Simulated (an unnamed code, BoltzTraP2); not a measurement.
**How the level of theory moves the band edges of HfO2**

Aim: how much do the gap and the masses of HfO2 depend on the level of theory, and what does each level cost?

Method: DFT PBEsol, scalar-relativistic, plane waves, PAW, in the first sound run; inputs show where later runs differ, in the unnamed code.

**1. The starting structure**

The structure is monoclinic, space group P2_1/c (No. 14). Conventional cell: a = 5.118 Å, b = 5.186 Å, c = 5.284 Å, α = 90.00°, β = 99.35°, γ = 90.00°. Nearest to Hf lie 7 O at 2.03 to 2.25 Å. Nearest to O lie 4 Hf at 2.14 to 2.25 Å. Nearest to O lie 3 Hf at 2.03 to 2.12 Å. Farther neighbours and most contacts between anions are not listed.

**2. The cell as tabulated**

The cell keeps its given size, so that the results do not carry the functional's error in volume. The ions relax in it.

File input.yaml:

```yaml
crystal:
  lattice:
    - [5.118, 0.0, 0.0]
    - [0.0, 5.1857, 0.0]
    - [-0.858663, 0.0, 5.213867]
  atoms:
    - { symbol: Hf, position: [0.2755, 0.0397, 0.208] }
    - { symbol: Hf, position: [0.7245, 0.5397, 0.292] }
    - { symbol: Hf, position: [0.7245, 0.9603, 0.792] }
    - { symbol: Hf, position: [0.2755, 0.4603, 0.708] }
    - { symbol: O, position: [0.4487, 0.7581, 0.4801] }
    - { symbol: O, position: [0.5513, 0.2581, 0.0199] }
    - { symbol: O, position: [0.5513, 0.2419, 0.5199] }
    - { symbol: O, position: [0.4487, 0.7419, 0.9801] }
    - { symbol: O, position: [0.0742, 0.3316, 0.3467] }
    - { symbol: O, position: [0.9258, 0.8316, 0.1533] }
    - { symbol: O, position: [0.9258, 0.6684, 0.6533] }
    - { symbol: O, position: [0.0742, 0.1684, 0.8467] }
kpoints:
  mp_grid: { grid: [6, 6, 6] }
hamiltonian:
  xc: pbesol
scf:
  occupations: { method: gaussian, width: 0.02 }
output:
  forces: true
  stress: true
  eigenvalues: true
  populations: true
  write_density: true
  write_potential: true
  elf: true
  volumetric_format: npy
relax:
  adjacent_minimum: "off"
  f_tol: 0.001
  max_steps: 60
```

On the command line:

```console
$ dft run input.yaml --threads 4 --pin off --max-ram 16384MiB --backend cpu --events-out ev --progress --plain --runs-dir out
```

Numbers of over 12 decimals in the logs are rounded to 6 here.

Log:

```text
Engine: dft, aarch64-unknown-linux-gnu
Pseudopotentials: kind: paw
Pseudopotential: Hf, paw, valence charge 26, recommended cutoff 420 eV (normal), Hf.paw
Pseudopotential: O, paw, valence charge 6, recommended cutoff 420 eV (normal), O.paw
Functional definition: PBEsol
  exchange = pbesol_x
  correlation = pbesol_c
Crystal: 12 atoms, lattice volume = 138.378 Å³
[...]
- { symbol: O, position: [0.070021, 0.165472, 0.843741] }
--- Löwdin populations: 12 sites ---
  site symbol       q [e]
     0     Hf     24.6193
     1     Hf     24.6193
     2     Hf     24.6193
     3     Hf     24.6193
     4      O      6.6624
     5      O      6.6624
     6      O      6.6624
     7      O      6.6624
     8      O      6.6209
     9      O      6.6209
    10      O      6.6209
    11      O      6.6209
  spilling = 0.002563 (of n_electrons = 152.000000)
[key lines of the parts left out:]
SCF converged after 5 iterations
Free energy (F): -66901.142593 eV
Fermi energy:    15.991533 eV
P = ⅓ Tr σ = -1.9274 GPa (-19.274 kbar)
```

Run time: 2.1 min. Hardware: 4 threads of Arm Neoverse V2, shared host; peak memory 1.1 GiB; 8.1 min of CPU time.

Relaxation path:

```csv
step,energy less that of the first step (eV),largest force component (eV/Å)
1,0.0000,0.3921
2,-0.0123,0.2249
3,-0.0267,0.0625
4,-0.0279,0.0293
5,-0.0285,0.0022
6,-0.0285,0.0003
```

The run keeps the 4 symmetry operations that it works with, so distortions that break them were not tested.

The atoms that moved most (Å):

```csv
atom,dx,dy,dz,length
O12,-0.019,-0.015,-0.015,0.029
O11,0.019,-0.015,0.015,0.029
O9,-0.019,0.015,-0.015,0.029
O10,0.019,0.015,0.015,0.029
Hf4,0.005,-0.016,0.002,0.017
Hf2,-0.005,0.016,-0.002,0.017
Hf3,-0.005,-0.016,-0.002,0.017
Hf1,0.005,0.016,0.002,0.017
```

This step gave:

| Item | Value |
| --- | --- |
| free energy | -66901.1426 eV |
| pressure | -1.927 GPa |
| energy per atom | -5575.0952 eV |
| volume per atom | 11.53 Å³/atom |
| VBM k | 0, 0, 0 |
| CBM k | -0.5, 0, 0 |
| gap on the ground-state mesh | 3.976 eV |
| direct gap on the ground-state mesh | 4.071 eV |

The relaxation ends 2.4 meV an atom lower, with a largest force component of 3.2e-4 eV/Å.

**3. Curvature at the band edges**

Central differences along 13 directions give the curvature at each extremum. Two step lengths are used, which the caption names.

File input.yaml:

```yaml
crystal:
  lattice:
    - [5.118, 0.0, 0.0]
    - [0.0, 5.1857, 0.0]
    - [-0.858663, 0.0, 5.213867]
  atoms:
    - { symbol: Hf, position: [0.2765306997, 0.0427986098, 0.2083128589] }
    - { symbol: Hf, position: [0.7234693003, 0.5427986098, 0.2916871411] }
    - { symbol: Hf, position: [0.7234693003, 0.9572013902, 0.7916871411] }
    - { symbol: Hf, position: [0.2765306997, 0.4572013902, 0.7083128589] }
    - { symbol: O, position: [0.4484881682, 0.7579465589, 0.4789457083] }
    - { symbol: O, position: [0.5515118318, 0.2579465589, 0.0210542917] }
    - { symbol: O, position: [0.5515118318, 0.2420534411, 0.5210542917] }
    - { symbol: O, position: [0.4484881682, 0.7420534411, 0.9789457083] }
    - { symbol: O, position: [0.0700213177, 0.3345281569, 0.3437405254] }
    - { symbol: O, position: [0.9299786823, 0.8345281569, 0.1562594746] }
    - { symbol: O, position: [0.9299786823, 0.6654718431, 0.6562594746] }
    - { symbol: O, position: [0.0700213177, 0.1654718431, 0.8437405254] }
kpoints:
  mp_grid: { grid: [6, 6, 6] }
hamiltonian:
  xc: pbesol
scf:
  occupations: { method: gaussian, width: 0.01 }
  n_extra_bands: 18
output:
  eigenvalues: true
  eigenstates:
    kpoints:
      - [-0.5, 0.0, 0.0]
      - [-0.49348356, 0.0, -0.001093284]
      - [-0.5, 0.006602638, 0.0]
      - [-0.5, 0.0, 0.006638502]
      - [-0.495392181, 0.00466877, -0.000773068]
      - [-0.495392181, -0.00466877, -0.000773068]
      - [-0.495392181, 0.0, 0.003921061]
      - [-0.495392181, 0.0, -0.005467198]
      [... 151 more points cut here ...]
checkpoint:
  read: start.run
  write: ck
  compress: false
  write_wavefunctions: false
  write_every: 100000
```

Log:

```text
Warning: checkpoint.read: basis.xc_grid differs: saved 2, current 1 (points along each axis for each point of the dense box; where the key is left out runs that use forces, runs that use the stress, dielectric runs by a finite field, finite-displacement phonons, runs of phonons.displacement_patterns under a GGA or a meta-GGA, phonons by method: dfpt, dielectric runs by the response, runs on support functions, runs on [...]
[...]
--- Band table (eV; the first three rows and the last of 80) ---
  k-point 0: bands = [... 72 lower, 13.4602, 13.4836, 13.7979, 14.0037, 18.4322, 19.0207, 19.1369, 19.4757, ... 14 higher]
  k-point 1: bands = [... 72 lower, 13.2603, 13.4481, 13.6952, 13.9113, 18.4816, 18.9579, 19.0189, 19.5778, ... 14 higher]
  k-point 2: bands = [... 72 lower, 13.2304, 13.3943, 13.4726, 13.6672, 18.5773, 18.8000, 19.0631, 19.3588, ... 14 higher]
  k-point 79: bands = [... 72 lower, 12.9245, 12.9245, 13.2609, 13.2609, 18.4923, 18.4923, 19.1961, 19.1961, ... 14 higher]
[key lines of the parts left out:]
SCF converged after 3 iterations
Free energy (F): -66901.142649 eV
Fermi energy:    15.991542 eV
```

Elapsed: 41 s, on 4 threads; peak memory 1.2 GiB; 2.7 min of CPU time.

This step gave:

```
gap                             : 3.976 eV
least direct gap at the extrema : 4.071 eV
```

Principal masses from central differences at 0.008 and 0.03 1/Å; none where several bands meet, where no mass tensor could be fitted or where the gap at the point is too small for a parabola. Band extrema:

```csv
band,point,k1,k2,k3,valleys in the zone,degeneracy,E - E_VBM (eV),direct gap there (eV),m1 (m_e),m2 (m_e),m3 (m_e),DOS mass of one valley (m_e),conductivity mass (m_e),non-parabolicity (1/eV)
conduction,Y,-0.5,0,0,1,1,3.976,4.071,0.974,1.02,3.75,1.55,1.32,-
conduction,Γ,0,0,0,1,1,4.428,4.428,0.601,0.913,2.72,1.14,0.959,-
valence,Γ,0,0,0,1,1,0,4.428,1.87,2.07,6.93,3,2.58,-
```

The refined gap is 3.976 eV, within a few meV of the value on the ground-state mesh. Spin–orbit coupling is left out, and with these heavy atoms it can move the edges and change the masses.

**4. Ground state, PBE with spin–orbit coupling**

This step: DFT PBE, spin-orbit coupling, plane waves, PAW (unnamed code).

input.yaml, the sections that differ from step 3:

```yaml
hamiltonian:
  xc: pbe
  pseudopotentials: { kind: paw_fr }
scf:
  occupations: { method: gaussian, width: 0.01 }
output:
  forces: true
  stress: true
  eigenvalues: true
  populations: true
magnetization:
  noncollinear: true
  spin_orbit: true
# crystal, kpoints: as in step 3
# checkpoint: removed
```

Log:

```text
[...]
non-collinear run that drives no moment, with spin-orbit: no starting moment large enough to seed its density (crystal.atoms[].spin), no starting occupations that ask for one, no magnetisation constraint and no magnetic field, so the semilocal B_xc is pinned to zero
Crystal: 12 atoms, lattice volume = 138.378 Å³
[...]
--- Löwdin populations: 12 sites ---
  site symbol       q [e]
     0     Hf     24.5778
     1     Hf     24.5778
     2     Hf     24.5778
     3     Hf     24.5778
     4      O      6.6841
     5      O      6.6841
     6      O      6.6841
     7      O      6.6841
     8      O      6.6429
     9      O      6.6429
    10      O      6.6429
    11      O      6.6429
  spilling = 0.002505 (of n_electrons = 152.000000)
[key lines of the parts left out:]
SCF converged after 11 iterations
Magnetization: |M| = 0.0000 μB,  M = (+0.0000, +0.0000, +0.0000) μB
Free energy (F): -67521.133217 eV
Fermi energy:    16.198672 eV
P = ⅓ Tr σ = 5.2706 GPa (52.706 kbar)
```

It took 3.5 min on 4 threads; peak memory 3.5 GiB.

This step gave:

- free energy: -67521.1332 eV
- pressure: 5.271 GPa
- energy per atom: -5626.7611 eV
- gap on the ground-state mesh: 4.080 eV
- direct gap on the ground-state mesh: 4.172 eV

Between step 3 and this run (PBE spin-orbit and other band count) the value for the gap on the ground-state mesh moves from 3.98 eV to 4.08 eV.

**5. Curvature at the band edges, PBE with spin–orbit coupling**

input.yaml: that of step 4 with these lines changed.

```diff
@@ -25,7 +25,16 @@
   occupations: { method: gaussian, width: 0.01 }
+  n_extra_bands: 36
 output:
-  forces: true
-  stress: true
   eigenvalues: true
-  populations: true
+  eigenstates:
+    kpoints:
+      - [-0.5, 0.0, 0.0]
+      - [-0.49348356, 0.0, -0.001093284]
+      - [-0.5, 0.006602638, 0.0]
+      - [-0.5, 0.0, 0.006638502]
+      - [-0.495392181, 0.00466877, -0.000773068]
+      - [-0.495392181, -0.00466877, -0.000773068]
+      - [-0.495392181, 0.0, 0.003921061]
+      - [-0.495392181, 0.0, -0.005467198]
+      [... 151 more points cut here ...]
 magnetization:
@@ -33 +42,7 @@
   spin_orbit: true
+checkpoint:
+  read: start.run
+  write: ck
+  compress: false
+  write_wavefunctions: false
+  write_every: 100000
```

Log:

```text
[...]
Crystal: 12 atoms, lattice volume = 138.378 Å³
Basis set: ecut = 420 eV, 2699 PW (Γ)
Bands: 188, of which v1, the nominal top of the filled ones, is band 152 counted from 1 (151 counted from 0)
Symmetry: 4 space group operations + 4 with time reversal
[...]
k-points: 80 of 216
[...]
k-point 0: bands = [... 148 lower, 13.9653, 13.9653, 14.1586, 14.1586, 18.6938, 18.6938, 19.2619, 19.2619, ... 32 higher]
  k-point 1: bands = [... 148 lower, 13.8644, 13.8644, 14.0688, 14.0688, 18.7366, 18.7366, 19.1837, 19.1837, ... 32 higher]
  k-point 2: bands = [... 148 lower, 13.6503, 13.6503, 13.8297, 13.8297, 18.8202, 18.8202, 19.0316, 19.0316, ... 32 higher]
  k-point 79: bands = [... 148 lower, 13.4016, 13.4016, 13.4797, 13.4797, 18.7205, 18.7205, 18.7554, 18.7554, ... 32 higher]
[key lines of the parts left out:]
SCF converged after 2 iterations
Magnetization: |M| = 0.0000 μB,  M = (+0.0000, +0.0000, +0.0000) μB
Free energy (F): -67521.133310 eV
Fermi energy:    16.198685 eV
```

Wall time 10 min (4 threads); peak memory 4.3 GiB.

This step gave:

```
free energy                     : -67521.1333 eV
gap                             : 4.080 eV
valence splittings              : 0.1933, 0.5113 eV below the top, at the valence-band maximum
least direct gap at the extrema : 4.172 eV
```

Principal masses from central differences at 0.008 and 0.03 1/Å; none where several bands meet, where no mass tensor could be fitted or where the gap at the point is too small for a parabola. Band extrema:

```csv
band,point,k1,k2,k3,valleys in the zone,degeneracy,E - E_VBM (eV),direct gap there (eV),m1 (m_e),m2 (m_e),m3 (m_e),DOS mass of one valley (m_e),conductivity mass (m_e),non-parabolicity (1/eV)
conduction,Y,-0.5,0,0,1,2,4.08,4.172,1.02,1.03,4.16,1.63,1.37,-
conduction,Γ,0,0,0,1,2,4.535,4.535,0.632,0.972,3.12,1.24,1.02,-
valence,Γ,0,0,0,1,2,0,4.535,1.92,2.18,7.35,3.13,2.69,-
```

The gap goes from 3.98 eV at the first level to 4.08 eV.

**6. Ground state, BLYP**

This step: DFT BLYP, scalar-relativistic, plane waves, PAW (unnamed code).

input.yaml, the sections that differ from step 5:

```yaml
hamiltonian:
  xc: blyp
scf:
  occupations: { method: gaussian, width: 0.01 }
output:
  forces: true
  stress: true
  eigenvalues: true
  populations: true
  write_density: true
  write_potential: true
  elf: true
  volumetric_format: npy
# crystal, kpoints: as in step 5
# magnetization: removed
# checkpoint: removed
```

Log:

```text
[...]
Crystal: 12 atoms, lattice volume = 138.378 Å³
Basis set: ecut = 420 eV, 2699 PW (Γ), exchange–correlation on 72×72×72 points (8 copies of the dense FFT grid, shifted against one another)
Bands: 92, of which v1, the nominal top of the filled ones, is band 76 counted from 1 (75 counted from 0)
Symmetry: 4 space group operations
[...]
k-points: 80 of 216
[...]
--- Löwdin populations: 12 sites ---
  site symbol       q [e]
     0     Hf     24.5573
     1     Hf     24.5573
     2     Hf     24.5573
     3     Hf     24.5573
     4      O      6.6984
     5      O      6.6984
     6      O      6.6984
     7      O      6.6984
     8      O      6.6560
     9      O      6.6560
    10      O      6.6560
    11      O      6.6560
  spilling = 0.002325 (of n_electrons = 152.000000)
[key lines of the parts left out:]
SCF converged after 8 iterations
Free energy (F): -67558.195614 eV
Fermi energy:    16.553748 eV
P = ⅓ Tr σ = 11.7295 GPa (117.295 kbar)
```

It took 21 s on 4 threads; peak memory 1 GiB.

Numbers from this step:

| Item | Value |
| --- | --- |
| free energy | -67558.1956 eV |
| pressure | 11.73 GPa |
| energy per atom | -5629.8496 eV |
| gap on the ground-state mesh | 4.123 eV |
| direct gap on the ground-state mesh | 4.212 eV |

For the gap on the ground-state mesh, step 3 gave 3.98 eV; this run, with BLYP and other band count, gives 4.12 eV.

**7. Curvature at the band edges, BLYP**

The geometry of step 3 again, with the functional changed.

input.yaml: that of step 6 with these lines changed.

```diff
@@ -24,10 +24,21 @@
   occupations: { method: gaussian, width: 0.01 }
+  n_extra_bands: 18
 output:
-  forces: true
-  stress: true
   eigenvalues: true
-  populations: true
-  write_density: true
-  write_potential: true
-  elf: true
-  volumetric_format: npy
+  eigenstates:
+    kpoints:
+      - [-0.5, 0.0, 0.0]
+      - [-0.49348356, 0.0, -0.001093284]
+      - [-0.5, 0.006602638, 0.0]
+      - [-0.5, 0.0, 0.006638502]
+      - [-0.495392181, 0.00466877, -0.000773068]
+      - [-0.495392181, -0.00466877, -0.000773068]
+      - [-0.495392181, 0.0, 0.003921061]
+      - [-0.495392181, 0.0, -0.005467198]
+      [... 151 more points cut here ...]
+checkpoint:
+  read: start.run
+  write: ck
+  compress: false
+  write_wavefunctions: false
+  write_every: 100000
```

Total energies of two functionals don't compare.

Log:

```text
[...]
Crystal: 12 atoms, lattice volume = 138.378 Å³
Basis set: ecut = 420 eV, 2699 PW (Γ), exchange–correlation on 72×72×72 points (8 copies of the dense FFT grid, shifted against one another)
Bands: 94, of which v1, the nominal top of the filled ones, is band 76 counted from 1 (75 counted from 0)
Symmetry: 4 space group operations
[...]
k-points: 80 of 216
[...]
--- Band table (eV; the first three rows and the last of 80) ---
  k-point 0: bands = [... 72 lower, 13.9470, 13.9717, 14.2795, 14.4921, 19.0539, 19.5956, 19.7086, 20.0486, ... 14 higher]
  k-point 1: bands = [... 72 lower, 13.7581, 13.9373, 14.1809, 14.4031, 19.0923, 19.5360, 19.5920, 20.1342, ... 14 higher]
  k-point 2: bands = [... 72 lower, 13.7324, 13.8918, 13.9667, 14.1657, 19.1710, 19.3790, 19.6335, 19.9208, ... 14 higher]
  k-point 79: bands = [... 72 lower, 13.4339, 13.4339, 13.7678, 13.7678, 19.1070, 19.1070, 19.8074, 19.8074, ... 14 higher]
[key lines of the parts left out:]
SCF converged after 3 iterations
Free energy (F): -67558.195614 eV
Fermi energy:    16.553746 eV
```

Wall time 37 s (4 threads); peak memory 1.2 GiB.

This step gave:

| Quantity | Value |
| --- | --- |
| gap | 4.123 eV |
| least direct gap at the extrema | 4.212 eV |

Principal masses from central differences at 0.008 and 0.03 1/Å; none where several bands meet, where no mass tensor could be fitted or where the gap at the point is too small for a parabola. Band extrema:

```csv
band,point,k1,k2,k3,valleys in the zone,degeneracy,E - E_VBM (eV),direct gap there (eV),m1 (m_e),m2 (m_e),m3 (m_e),DOS mass of one valley (m_e),conductivity mass (m_e),non-parabolicity (1/eV)
conduction,Y,-0.5,0,0,1,1,4.123,4.212,1.02,1.04,4.42,1.68,1.39,-
conduction,Γ,0,0,0,1,1,4.562,4.562,0.658,1.02,3.51,1.33,1.08,-
valence,Γ,0,0,0,1,1,0,4.562,1.83,2.11,7.04,3,2.58,-
```

The gap goes from 3.98 eV at the first level to 4.12 eV.

**8. Ground state, r2SCAN**

The same cell under r2SCAN, with the cutoff that its files recommend.

This step: DFT r2SCAN, scalar-relativistic, plane waves, PAW (unnamed code).

input.yaml, the sections that differ from step 7:

```yaml
hamiltonian:
  xc: r2scan
scf:
  occupations: { method: gaussian, width: 0.01 }
output:
  forces: true
  stress: true
  eigenvalues: true
  populations: true
# crystal, kpoints: as in step 7
# checkpoint: removed
```

Log:

```text
[...]
Crystal: 12 atoms, lattice volume = 138.378 Å³
Basis set: ecut = 500 eV, 3541 PW (Γ), exchange–correlation on 160×160×160 points (64 copies of the dense FFT grid, shifted against one another)
Bands: 92, of which v1, the nominal top of the filled ones, is band 76 counted from 1 (75 counted from 0)
Symmetry: 4 space group operations
[...]
k-points: 80 of 216
[...]
--- Löwdin populations: 12 sites ---
  site symbol       q [e]
     0     Hf     24.4906
     1     Hf     24.4906
     2     Hf     24.4906
     3     Hf     24.4906
     4      O      6.7268
     5      O      6.7268
     6      O      6.7268
     7      O      6.7268
     8      O      6.6842
     9      O      6.6842
    10      O      6.6842
    11      O      6.6842
  spilling = 0.002591 (of n_electrons = 152.000000)
[key lines of the parts left out:]
SCF converged after 8 iterations
Free energy (F): -67505.734708 eV
Fermi energy:    16.068666 eV
P = ⅓ Tr σ = 0.0031 GPa (0.031 kbar)
```

Elapsed: 39 s, on 4 threads; peak memory 1.4 GiB; 2.6 min of CPU time.

This step gave:

| Property | Result |
| --- | --- |
| free energy | -67505.7347 eV |
| pressure | 0.003091 GPa |
| energy per atom | -5625.4779 eV |
| gap on the ground-state mesh | 4.590 eV |
| direct gap on the ground-state mesh | 4.679 eV |

Between step 6 and this run (r2SCAN and cutoff 500 eV) the value for the gap on the ground-state mesh moves from 4.12 eV to 4.59 eV.

(Continued in part 2 of 2.)

[Launcher and loader lines and one remark on files are left out of these logs.]

[Logs are printed without paths, hosts, clocks, repeated set-up lines and the standing remarks that a program may print on its own settings, such as how far it seeks lower states.]

[Hosts, paths, dates, database ids (printed as entryN), source tags and the programs' standing remarks are cut or masked in the printed files.]
